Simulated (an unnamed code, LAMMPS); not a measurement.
## Liquid Si0.9Ge0.1 at 3100 K (122 atoms): a reference run and its variants

Density of this cell: 2.61 g/cm³. The cell holds 122 atoms: 110 Si and 12 Ge. Its edges and angles: a = 13.617 Å, b = 13.617 Å, c = 13.617 Å, α = 90.0°, β = 90.0°, γ = 90.0°. 122 atoms (110 Si, 12 Ge) placed at random at 2.6 g/cm³, melted at 3500 K for 10 ps at fixed volume with the Tersoff potential (Tersoff, Phys. Rev. B 39, 5566 (1989)). Snapshot at the end of a hold of 5 ps at 3100 K and fixed volume.

Geometry: as built.

Reference run: Kohn-Sham DFT, PBE, PAW (set soft_2), plane waves (unnamed code), cutoff 420 eV, Γ point, gaussian smearing of 0.05 eV.

- r.m.s. force component: 0.9403 eV/Å
- pressure: -0.7412 GPa
- spacing of highest filled and lowest empty level: 0.0238 eV
- SCF cycles: 12
- time: 47 s on 4 threads of Arm Neoverse V2, shared host

**Question.** The same geometry is run again with each of these changes. How far do the results move, and how long does each run take?
- cutoff 300 eV
- support functions low
- functional RPBE
- functional revPBE
- k-mesh 2×2×2
- basis.precision = "f64", hamiltonian.xc = "revpbe" and scf.eigensolver.kind = "davidson"

Differences are against the plane-wave reference (Kohn-Sham DFT, PBE, PAW (set soft_2), plane waves), whose r.m.s. force component is 0.940 eV/Å. Energies are set beside the reference only for runs with its functional, potentials and electron count. The program adds a Pulay correction for the finite basis to its stress, so pressure follows the cutoff otherwise than in a code without one. Times are for 4 threads of Arm Neoverse V2, shared host. The reference's time includes ELF and grids, which some other runs skip.

```
                                                                                     run  Δ force, r.m.s. (meV/Å)  share of r.m.s. force (%)  Δ energy (meV/atom)  Δ pressure (GPa)  cycles    time  host memory (GiB)
                                                                               reference                        -                          -                    -                 -      12    47 s                3.2
                                                                           cutoff 300 eV                     5.71                      0.608                 27.6            0.0896      12    27 s                2.1
                                                                   support functions low                    0.386                     0.0411               -0.362            0.0052      13   2 min                3.3
                                                                         functional RPBE                     26.6                       2.83                    -              1.23      12    42 s                3.2
                                                                       functional revPBE                     20.1                       2.13                    -             0.905      12    42 s                3.2
                                                                            k-mesh 2×2×2                      128                       13.7                 7.22             0.291      11  10 min                7.5
basis.precision = "f64", hamiltonian.xc = "revpbe" and scf.eigensolver.kind = "davidson"                     20.1                       2.13                    -             0.905      12    96 s                3.4
```

Among the changes of functional, dispersion, potentials or spin set against this reference that can be judged, functional RPBE moves the forces most, by 27 meV/Å r.m.s. (2.8 %). Left aside, for changing more than the model or being in doubt: basis.precision = "f64", hamiltonian.xc = "revpbe" and scf.eigensolver.kind = "davidson" (20 meV/Å). Among numerical settings the force difference runs from 0.39 meV/Å (support functions low) to 128 meV/Å (k-mesh 2×2×2). The tighter setting k-mesh 2×2×2 moves forces by 14 %, so the reference isn't converged in that respect. At 122 atoms the run with support functions low takes roughly 2.5 times the time of plane waves (whose run also made extra analyses, so the like-for-like ratio is larger), in 13 SCF cycles against 12. Differences between support functions and plane waves include what basis error the plane-wave run still has. 

[Logs are printed without paths, hosts, clocks, repeated set-up lines and the standing remarks that a program may print on its own settings, such as how far it seeks lower states.]

[Hosts, paths, dates, database ids (printed as entryN), source tags and the programs' standing remarks are cut or masked in the printed files.]
